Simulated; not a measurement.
# Al2O3 (R-3c): Al_i (8-fold void), q = +1, part 2 of 2

Aim: the structure, spin and electronic states of Al_i (8-fold void) in Al2O3 (R-3c) with charge +1. The model is a cell of 80 host atoms with 1 Al put in.

Plane-wave PAW DFT, PBEsol; relaxation and single points of a defect supercell at fixed charge in a uniform background.

So far: The starting structure; Geometry, PBEsol.

## 3. Single point

Level of this step: plane-wave PAW DFT, PBEsol; single point of a charged defect supercell on the structure relaxed with PBEsol.

The relaxed structure is kept and the sampling changed to a 2×2×2 shifted mesh. This run also reports how far each state near the gap is spread.

The sampling is now a 2×2×2 shifted mesh.

Contents of qp1.point/input.yaml:

```yaml
crystal:
  checkpoint: "../qp1.relax.run"
  host: checkpoint
total_charge: 1
basis:
  ecutwfc: 420
  xc_grid: 2
hamiltonian:
  xc: pbesol
kpoints:
  mp_grid: { grid: [2, 2, 2], shift: [0.5, 0.5, 0.5] }
scf:
  occupations: { method: fermi_dirac, width: 0.01 }
  max_iter: 60
output:
  forces: true
  eigenvalues: true
  charged_corrections:
    epsilon: [3.3, 3.3, 3.26]
    static_epsilon: [9.72, 9.72, 11.81]
    defect_position: [0.494839, 0.495925, 0.009237]
  eigenstates: { localisation: true }
  populations: true
  band_densities: [{ bands: [v1, v1] }, { bands: [c1, c1] }]
  write_density: true
  write_potential: true
  volumetric_format: npy
checkpoint:
  read: "../qp1.relax.run"
  write: "../qp1.point.run"
  compress: false
  write_wavefunctions: false
  write_every: 100000
```

Started as:

```bash
$ dft run input.yaml --threads 8 --pin off --max-ram 22609MiB --backend cpu --events-out ev --progress --plain --runs-dir out
```

Numbers of over 12 decimals in the logs are rounded to 6 here.

Output:

```text
[...]
Warning: at least one further symmetry operation maps every atom of the structure, as the run holds it, onto an atom to within 3.56e-5 (fractional), and is not used: no operation is sought that the atoms, as the run holds them, miss by more than 2.00e-5, [...]
crystal.checkpoint: the structure is that of <dir>, a `relax` run, at its step 7: its result, under pbesol at a charge of 1 e; 81 atoms read, 0 with a starting moment; crystal.structure_sha256 for this input is
[...]
Crystal: 81 atoms, lattice volume = 684.980 Å³
Basis set: ecut = 420 eV, 13367 PW (Γ), exchange–correlation on 144×144×144 points (8 copies of the dense FFT grid, shifted against one another)
Bands: 274, of which v1, the nominal top of the filled ones, is band 193 counted from 1 (192 counted from 0)
Symmetry: 1 space group operations
[...]
k-points: 4 of 8 (time reversal used)
[...]
iter 1 solved again at ethr=5.13e-6 eV; its pass at ethr=3.10e-3 eV (dr2=1.98e-2 eV) is discarded
[...]
SCF iter   7: F=-44357.046907 eV  HF=-44357.046907 eV  |F-HF|=8.80e-10  |Δ(HF+E_count)|=   5.54e-8  Δρ=1.42e-6  dr2=1.25e-8  ethr=2.59e-11  ⟨swp⟩=6.8  Hψ=6049  notcnv=0
SCF 1 converged in 7 iterations: F = -44357.046907 eV  dr2 = 1.25e-8
[...]
SCF converged after 7 iterations
Free energy (F): -44357.046907 eV
[...]
Internal energy: -44357.046907 eV  (E = F + TS)
E sigma→0 (E₀):  -44357.046907 eV
Fermi energy:    15.040622 eV
[...]
--- Forces (eV/Å), atoms counted from 1 ---
  atom   1  Al     0.00288208     0.10049505     0.00930983
  atom   2  Al    -0.00106512     0.06339189    -0.01213542
  [... 7 atoms left out ...]
  atom  10  O     -0.08940950    -0.10620078    -0.02020198
  [... 1 atom left out ...]
  atom  12  Al     0.00112249    -0.00027929     0.00757364
  [... 15 atoms left out ...]
  atom  28  O     -0.13536337     0.02463752     0.02166712
  [... 7 atoms left out ...]
  atom  36  O     -0.04713976     0.12883936    -0.02091694
  [... 10 atoms left out ...]
  atom  47  O      0.04909767    -0.12936711     0.02077886
  [... 11 atoms left out ...]
  atom  59  O      0.13519088    -0.02388220    -0.02194707
  [... 3 atoms left out ...]
  atom  63  Al    -0.00045059     0.00042578    -0.00733170
  [... 11 atoms left out ...]
  atom  75  O      0.08864707     0.10664351     0.02099017
  [... 5 atoms left out ...]
  atom  81  Al    -0.00119473     0.00059200     0.00020462
  max |Σ_I F_I| component: 2.24e-7 eV/Å
[...]
F Makov-Payne    = n/a  (the rows are of the electrons' constant alone; dft place-levels tells what screens the charge)
[...]
--- Band table (eV) ---
[...]
[... further k-points left out ...]
--- Löwdin populations: 81 sites ---
  site symbol       q [e]
     0     Al      1.7493
     1     Al      1.7402
  [... 7 atoms left out ...]
     9      O      6.7502
  [... 1 atom left out ...]
    11     Al      1.7731
  [... 15 atoms left out ...]
    27      O      6.7502
  [... 7 atoms left out ...]
    35      O      6.7502
  [... 10 atoms left out ...]
    46      O      6.7502
  [... 11 atoms left out ...]
    58      O      6.7502
  [... 3 atoms left out ...]
    62     Al      1.7731
  [... 11 atoms left out ...]
    74      O      6.7502
  [... 5 atoms left out ...]
    80     Al      1.7909
  spilling = 0.008150 (of n_electrons = 386.000000)
--- Band densities, each state counted as filled ---
  window                                       electrons  max residual (eV)  cut levels
  bands: [v1, v1]                               2.000000             1.6e-9           0
  bands: [c1, c1]                               2.000000             1.5e-4           0
```

The job ended after 42 s (8 threads of Arm Neoverse V2, shared host; peak memory 3.7 GiB).

Reading the cycles: dr2 is the Hartree energy of the density residual (eV), the measure of convergence; HF is the Harris–Foulkes estimate of the energy, which meets the free energy F at convergence.

Under PBEsol at a 2×2×2 shifted mesh the largest force component on this structure is 0.14 eV/Å, so it isn't at rest in these settings.

States next to the filling edge at the first k-point, on the run's own zero (eigenstates.tsv). The participation number counts the atoms that a state is spread over, of 81; bands count from 0.

```csv
spin,band,energy (eV),occupation,participation,largest share on,share
both,187,7.486,2.00,33.5,O37,0.07
both,188,7.544,2.00,25.9,O38,0.11
both,189,7.544,2.00,25.9,O30,0.10
both,190,7.681,2.00,40.5,O55,0.05
both,191,7.681,2.00,40.5,O49,0.05
both,192,13.900,2.00,78.1,O10,0.02
both,193,15.362,0.00,77.1,O10,0.02
both,194,16.107,0.00,50.5,Al12,0.04
both,195,16.522,0.00,63.8,Al12,0.03
both,196,16.581,0.00,50.7,O47,0.04
both,197,16.581,0.00,50.7,O59,0.04
```

Under PBEsol at the first k-point of a 2×2×2 shifted mesh, the highest filled state is spread over 78 of 81 atoms, and the lowest empty one, 1.46 eV above it, is spread over 77 of 81 atoms.

Valence electrons by atom (Löwdin), nearest atoms first, with the excess over far atoms of the same element, which can also hold differences between inequivalent host sites (the log counts sites from 0):

```csv
atom,distance from the centre (Å),electrons,excess
Al81,0.08,1.791,0.049
O47,1.82,6.750,-0.030
O10,1.82,6.750,-0.030
O28,1.87,6.750,-0.030
O59,1.88,6.750,-0.030
O75,1.93,6.750,-0.030
O36,1.93,6.750,-0.030
Al63,2.32,1.773,0.031
```

Smooth density of the highest filled band in the ac plane at fractional y = 0.496, through the centre, with atoms of O and Al within 0.45 Å of it.

Ten steps, logarithmic in the rise over the least value, from '0' (0.03 × 1e-2 Å⁻³) to '9' (4.25 × 1e-2 Å⁻³), each cell a mean:
```
43311323556677544424434554444
33313676356777655427973455444
33321689525666555535996255433
22232257613555433443465245532
22233322202455432345432234543
22222333322344443334445544433
23321012333322455431123454322
22331155323321245541576334321
22332167731222234443589723332
34333237761233333444258741333
44444423541133344444423531344
44444433222334444433333333444
44431222344444433311212444454
44321565244444433203664234444
33331588624443322221676323333
22343268733554322232256402332
22345434422455432233322201333
33345554322344544333333222222
23444444444322345431112333211
13454224334431245541365223221
22355348863454345553489722222
33345537995355566665368851233
44445543785244567766534651133
44433454332455456654444322334
```
Columns run along a (10.3 Å), rows up along c (10.3 Å). Atoms in or near the plane, at fractional coordinates: O at (0.30, 0.12), O at (0.27, 0.62), O at (0.22, 0.37), O at (0.21, 0.88), O at (0.79, 0.12), O at (0.78, 0.63), O at (0.73, 0.38), O at (0.70, 0.88), Al at (0.50, 0.00).

Smooth density of the lowest empty band in the ac plane at fractional y = 0.496, through the centre, with atoms of O and Al within 0.45 Å of it.

Ten steps, logarithmic in the rise over the least value, from '_' (0.03 × 1e-2 Å⁻³) to '@' (3.73 × 1e-2 Å⁻³), each cell a mean:
```
----::..__::::::--++**######++--====::====----====--======
----::__--**##++::==++######**++==--::##@@%%==--====--====
----::..::##%%##++..==++******++====::++@@@@##::==++==----
::::::::..==****++__::====++==----====::++##**--==++++----
::::::::::..::--::__..--====--::::--====--------==++++==--
--::::::::::........::::----------------======++++++====--
::----::..____....::::::....::--====--....::--==++++==----
::------....==++--..::::......--======..==##**----====----
--------::::**%%##==__........::----==--==%%@@%%----======
++++====--..++####++....::::::------====--**%%@@**..--==++
++****++==--::--++--__..::----==========--::==++==..--++++
++++++++==----::....::----------====----::::::::::--++++++
++++==--..::::::------======--------::__......--==++++****
++++==::::**##**----==--====----::::..::++**++..--====++**
++====--..##@@@@**::====------::::::..::**####==..----====
--======----##%%##::--====--::....::....--****==__::------
----==++++==--==--..::======--::..::::::....::..__::------
----==++++++++==--::::----------::::::::::::......::::::::
::====++++====--======--::::--------::..__......::::::::::
::--==++==::==++==::--==--::::--====--__::++++==....::::..
::::--==++--++%%@@**::--======++++++==::--**%%##==__..::::
------======--%%@@@@++::====++**##****==::++%%%%**::..::--
--==========----**##++::----==**####**++==::==++==....::--
--------::------::::--++++==--==****++====----::....::----
```
Columns run along a (10.3 Å), rows up along c (10.3 Å). Atoms in or near the plane, at fractional coordinates: O at (0.30, 0.12), O at (0.27, 0.62), O at (0.22, 0.37), O at (0.21, 0.88), O at (0.79, 0.12), O at (0.78, 0.63), O at (0.73, 0.38), O at (0.70, 0.88), Al at (0.50, 0.00).

Electrostatic potential energy in the ac plane at fractional y = 0.496, through the centre, with atoms of O and Al within 0.45 Å of it. With pseudopotentials it is smooth inside the atoms' cores, unlike the true potential.

Ten even steps from '_' (-30 eV) to '@' (14 eV), each cell a mean:
```
@@@@@@@@%%**##%%%%######**++**##++++##****%%%%##**++**%%@@
@@@@@@@@**....==##**++**####++++++++##--__::**##++++++**##
%%@@@@@@%%::____==**++++++##########%%**..__::####++++++**
%%@@@@@@@@##::..--##**++++**%%%%%%%%@@%%**----##%%##++++**
%%@@@@@@@@@@%%####%%%%##**##%%%%@@@@@@@@@@%%%%@@@@@@%%####
%%@@@@@@@@@@@@%%@@@@@@@@%%%%%%@@@@@@@@@@@@@@%%@@@@@@@@@@%%
%%%%%%@@@@@@%%%%@@@@@@@@@@@@%%%%%%@@@@@@%%%%%%@@@@@@@@@@%%
##****##%%##--==##@@@@@@@@@@%%##**##%%@@++::==%%@@@@@@@@%%
##++++++####..__..**@@@@@@@@%%**++++**##++____::%%@@@@@@@@
%%**++++++##++____::%%@@@@@@@@##++++++**##--____++@@@@@@@@
@@%%**++++**%%**----%%@@@@@@@@@@##**++++##%%**==**@@@@@@@@
@@@@%%######%%%%%%####%%@@@@@@@@@@%%######%%%%%%##%%@@@@@@
@@@@@@@@%%####%%%%**++**##%%@@@@@@@@@@%%**##%%##**++**%%@@
@@@@@@@@%%::..==##**++++++**%%@@@@@@@@**....++##++++++**##
%%@@@@@@@@==____--##++++++++##@@@@@@@@%%::____++##++++++**
%%@@@@@@@@%%==....##%%**++++##%%@@@@@@@@##--..--%%##++++**
%%@@@@@@@@@@%%##**%%@@%%######%%@@@@@@@@@@%%####@@@@%%####
%%@@@@@@@@@@@@%%@@@@@@@@@@%%%%%%@@@@@@@@@@@@%%@@@@@@@@@@%%
%%%%%%@@@@@@@@%%@@@@@@@@@@@@%%%%%%%%%%@@@@%%%%@@@@@@@@@@%%
##****##%%@@##++##%%@@@@@@@@%%##****##%%##----##@@@@@@@@%%
##++++++##%%++__..++%%%%%%%%%%##**++++****..__..**@@@@@@@@
%%**++++++####::____++##++++**####**++++##==____::%%@@@@@@
@@%%**++++**%%##--::++**++++**++**####**##%%**--==%%@@@@@@
@@@@%%%%####%%%%%%##%%##++**##**++##%%%%%%%%%%%%##%%@@@@@@
```
Columns run along a (10.3 Å; values clipped at the 3rd and 97th percentile), rows up along c (10.3 Å). Atoms in or near the plane, at fractional coordinates: O at (0.30, 0.12), O at (0.27, 0.62), O at (0.22, 0.37), O at (0.21, 0.88), O at (0.79, 0.12), O at (0.78, 0.63), O at (0.73, 0.38), O at (0.70, 0.88), Al at (0.50, 0.00).

## 4. One more run at this charge

The first relaxation is repeated from another random start, with a change in its input.

Contents of qp1.try0/input.yaml:

```yaml
crystal:
  lattice:
    - [2.38693371, 1.37809682, 4.33826903]
    - [-2.38693371, 1.37809682, 4.33826903]
    - [0.0, -2.75619364, 4.33826903]
  atoms:
    - { symbol: Al, position: [0.64792089, 0.64792089, 0.64792089] }
    - { symbol: Al, position: [0.85207911, 0.85207911, 0.85207911] }
    - { symbol: Al, position: [0.14792089, 0.14792089, 0.14792089] }
    - { symbol: Al, position: [0.35207911, 0.35207911, 0.35207911] }
    - { symbol: O, position: [0.44414023, 0.05585977, 0.75] }
    - { symbol: O, position: [0.94414023, 0.25, 0.55585977] }
    - { symbol: O, position: [0.05585977, 0.75, 0.44414023] }
    - { symbol: O, position: [0.75, 0.44414023, 0.05585977] }
    - { symbol: O, position: [0.25, 0.55585977, 0.94414023] }
    - { symbol: O, position: [0.55585977, 0.94414023, 0.25] }
  supercell: [2, 2, 2]
  defects:
    - { interstitial: { symbol: Al, position: [0.494839, 0.495925, 0.009237] } }
total_charge: 1
basis:
  ecutwfc: 420
  xc_grid: 2
hamiltonian:
  xc: pbesol
kpoints:
  mp_grid: { grid: [1, 1, 1], shift: [0.25, 0.25, 0.25] }
scf:
  occupations: { method: gaussian, width: 0.2 }
  max_iter: 60
output:
  forces: true
  charged_corrections:
    epsilon: [3.3, 3.3, 3.26]
    static_epsilon: [9.72, 9.72, 11.81]
    defect_position: [0.494839, 0.495925, 0.009237]
relax:
  f_tol: 0.02
  max_steps: 40
  random_displacement: { amplitude: 0.05, seed: 5393 }
```

Output:

```text
[...]
Crystal: 81 atoms, lattice volume = 684.980 Å³
Basis set: ecut = 420 eV, 13367 PW (Γ), exchange–correlation on 144×144×144 points (8 copies of the dense FFT grid, shifted against one another)
Bands: 274, of which v1, the nominal top of the filled ones, is band 193 counted from 1 (192 counted from 0)
Symmetry: 1 space group operations
k-points: 1
[...]
SCF iter   1: F=—  HF=-44350.381822 eV  |F-HF|=—  |Δ(HF+E_count)|=         —  Δρ=1.16e-2  dr2=8.29e-1  ethr=1.77e-3  ⟨swp⟩=9.0  Hψ=1461  notcnv=0  defer=8
[...]
SCF iter   6: F=-44350.157407 eV  HF=-44350.157411 eV  |F-HF|=4.52e-6  |Δ(HF+E_count)|=   1.48e-5  Δρ=3.25e-5  dr2=8.95e-6  ethr=2.59e-9  ⟨swp⟩=4.0  Hψ=809  notcnv=0
SCF 1 converged in 6 iterations: F = -44350.157407 eV  dr2 = 8.95e-6
[...]
relax step   1: F+E_penalty+E_count = -44350.15740680 eV  Δ(F+E_penalty+E_count) = +0.000e0 eV  max|allowed force component| = 1.540e1 eV/Å  Δτ_max = 0.0000 Å  (6 SCF iters, dr2 threshold 1.00e-5 eV, accepted)
[...]
relax step   2: F+E_penalty+E_count = -44354.96596965 eV  Δ(F+E_penalty+E_count) = -4.809e0 eV  max|allowed force component| = 7.466e0 eV/Å  Δτ_max = 0.1720 Å  (6 SCF iters, dr2 threshold 1.00e-4 eV, accepted)
[...]
relax step   5: F+E_penalty+E_count = -44358.05681446 eV  Δ(F+E_penalty+E_count) = -7.748e-3 eV  max|allowed force component| = 3.929e-2 eV/Å  Δτ_max = 0.0100 Å  (5 SCF iters, dr2 threshold 4.12e-6 eV, accepted)
[...]
[... 7 atoms left out ...]
  atom  10  O      0.00097630    -0.00073275     0.00032725
  [... 1 atom left out ...]
  atom  12  Al    -0.00020784     0.00014762     0.00419392
  [... 15 atoms left out ...]
  atom  28  O     -0.00016528    -0.00119623    -0.00013116
  [... 7 atoms left out ...]
  atom  36  O     -0.00100664    -0.00033217     0.00040971
  [... 10 atoms left out ...]
  atom  47  O      0.00121944     0.00036654    -0.00037654
  [... 11 atoms left out ...]
  atom  59  O     -0.00006080     0.00094996     0.00073093
  [... 3 atoms left out ...]
  atom  63  Al    -0.00027457     0.00010963    -0.00377499
  [... 11 atoms left out ...]
  atom  75  O     -0.00076803     0.00054049    -0.00043762
  [... 5 atoms left out ...]
  atom  81  Al    -0.00060909     0.00005422    -0.00043351
  max |Σ_I F_I| component: 2.67e-6 eV/Å
[...]
--- Band table (eV) ---
[...]
--- Relaxed structure (6 steps of the walk, 6 accepted, 0 SCFs on fresh bases) ---
  F+E_penalty+E_count = -44358.05704525 eV   max|allowed force component| = 4.194e-3 eV/Å
  atoms:
    - { symbol: Al, position: [0.317362, 0.317866, 0.332849] }
    - { symbol: Al, position: [0.423677, 0.427120, 0.428592] }
[...]
- { symbol: O, position: [0.294163, 0.464537, 0.116343] }
    [... 1 atom left out ...]
    - { symbol: Al, position: [0.409655, 0.410783, 0.911025] }
[...]
- { symbol: O, position: [0.383081, 0.705026, 0.035999] }
[...]
- { symbol: O, position: [0.463419, 0.616106, 0.795513] }
[...]
- { symbol: O, position: [0.534652, 0.384199, 0.205261] }
    [... 11 atoms left out ...]
    - { symbol: O, position: [0.614995, 0.295275, 0.964767] }
    [... 3 atoms left out ...]
    - { symbol: Al, position: [0.588397, 0.589532, 0.089759] }
    [... 11 atoms left out ...]
    - { symbol: O, position: [0.703913, 0.535773, 0.884430] }
    [... 5 atoms left out ...]
    - { symbol: Al, position: [0.499047, 0.500147, 0.000383] }
[key lines of the parts left out:]
SCF converged after 5 iterations
Free energy (F): -44358.057045 eV
Fermi energy:    14.624405 eV
```

Elapsed: 29 s, on 8 threads; peak memory 1.4 GiB; 3.5 min of CPU time.

What was changed: wide smearing. The energy stays within 0.1 meV, so this change doesn't matter here.

From the caveats of place-levels on the PBEsol run of this state at a 2×2×2 shifted mesh, each cut to its opening words:

- charge +1: it parts from the run at its places by a charge that spreads by about 3.8 Å along one vector (1.4 Å or more is wide), by its potential at epsilon [3.3, 3.3, [...]
- charge +1: a band-filling correction moves a carrier to the host's band edge, which changes its energy by -0.151 eV
- charge +1: its displacements don't fall off away from the defect: farther atoms stand 0.029 Å off the host's places

## 5. Outcome

```
charge                                                                 : +1
total moment                                                           : none, the run has no spin polarisation
energy gained in the first finished relaxation of this state as set up : 7.54 eV, from the start as set up
largest displacement from the places given at the start                : 0.40 Å
neighbours of Al81                                                     : O 1.87, O 1.87, O 1.87, O 1.87, O 1.88, O 1.88 Å
highest filled state at the first k-point                              : spread over 78 of 81 atoms
lowest empty state at the first k-point                                : 1.46 eV above it, spread over 77 of 81 atoms
```

At charge +1 the cell relaxes by 7.54 eV from its start (a figure that depends in part on that start) in its first finished relaxation; after the last one (PBEsol) atoms stand up to 0.40 Å from the places given at the start; at the first k-point the highest filled state is spread over 78 of 81 atoms and the lowest empty one lies 1.46 eV above it. place-levels (PBEsol) holds charge +1 at 0 μB, and puts (+2/+1) at 6.04 eV (with band filling) (no change of the lowest state) and (+1/0) at 5.50 eV (with band filling) (no change of the lowest state) above the valence top, with a gap of 6.03 eV. The energy fell by 7.545 eV from the randomly displaced start; against the sites as typed, Al12 ends farthest off, by 0.40 Å, once the mean shift is taken out. Against a neutral run at the same places, place-levels reads the difference in charge as wide (3.75 Å where it is widest against the cell, wide from 1.36 Å); the carrier so read can be that of either run. Under PBEsol at a 2×2×2 shifted mesh, the place-levels run that reads this state adds a band-filling term of -0.15 eV, which it does where it finds carriers beyond a band edge of the host. Limits: PBEsol makes the gap too small and tends to spread out bound carriers; force components of up to 0.14 eV/Å remain in a run at the final settings.

[Logs are printed without paths, hosts, clocks, repeated set-up lines and the standing remarks that a program may print on its own settings, such as how far it seeks lower states.]

[Hosts, paths, dates, database ids (printed as entryN), source tags and the programs' standing remarks are cut or masked in the printed files.]

[A defect's name tells the site on which it was built; relaxed atoms can leave that site.]

[For some hosts the program warned that the k-mesh of the response run may be too coarse for force constants and the static dielectric constant; such warnings are not shown here.]
